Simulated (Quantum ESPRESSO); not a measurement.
# Calculated records

```
! title: NaMgF3 (Neighborite): zone-centre phonons
! method: DFT LDA, scalar-relativistic, plane waves, PseudoDojo norm-conserving pseudopotentials
! program: Quantum ESPRESSO 7.5
! settings of one run: cutoff 97 Ry, 8×8×8 k-mesh, fixed occupations, response threshold 1.00e-18, field response on, q point (0, 0, 0)
! notes: The database entry behind the starting cell lists a temperature of 1273 K. These are harmonic frequencies at zero temperature: anharmonic shifts and linewidths and thermal expansion are left out.
! space group after relaxation: Pm-3m
! volume per atom: 11.2 Å³
! gap on the k-mesh: 6.09 eV
! highest optical zone-centre mode (no LO-TO term): 592.4 cm⁻¹
! lowest optical zone-centre mode: -64.7 cm⁻¹
! highest mode moved by the LO-TO term: 671.5 cm⁻¹
! mean high-frequency dielectric constant: 1.98
! largest Born charge in size (third of the trace): 1.90 e
! imaginary optical modes at the zone centre (no q mesh in this session): yes
CELL_PARAMETERS angstrom
3.82968 0.00000 0.00000
0.00000 3.82968 0.00000
0.00000 0.00000 3.82968
ATOMIC_POSITIONS crystal
Na 0.00000 0.00000 0.00000
Mg 0.50000 0.50000 0.50000
F 0.50000 0.50000 0.00000
F 0.00000 0.50000 0.50000
F 0.50000 0.00000 0.50000
```

Wall times in the study that this comes from, which may hold more runs than are used here (LDA, NaMgF3, 5 atoms), on shared hosts:

| program | run | k-mesh | cutoff | hardware | runs | wall time |
| --- | --- | --- | --- | --- | --- | --- |
| Quantum ESPRESSO's pw.x | SCF | 6×6×6 | 97 Ry | 4 MPI ranks of Arm Neoverse V2 | 1 | 7.4 s |
| Quantum ESPRESSO's pw.x | cell relaxation | 6×6×6 | 116 Ry | 4 MPI ranks of Arm Neoverse V2 | 1 | 67 s |
| Quantum ESPRESSO's pw.x | SCF | 8×8×8 | 97 Ry | 4 MPI ranks of Arm Neoverse V2 | 5 | 16 to 17 s each |
| Quantum ESPRESSO's ph.x | phonons by linear response | 8×8×8 | 97 Ry | 4 MPI ranks of Arm Neoverse V2 | 1 | 11 min |
| Quantum ESPRESSO's dynmat.x | zone-centre modes, IR and Raman | 8×8×8 | 97 Ry | 1 thread of Arm Neoverse V2 | 2 | 0.44 to 0.45 s each |

Each time is that of one step. Some steps read the files of earlier runs, which need not all be listed here.

[Host names and launcher messages were left out of these logs when they were recorded.]

[Logs are printed without paths, hosts, clocks, repeated set-up lines and the standing remarks that a program may print on its own settings, such as how far it seeks lower states.]

[Hosts, paths, dates, database ids (printed as entryN), source tags and the programs' standing remarks are cut or masked in the printed files.]
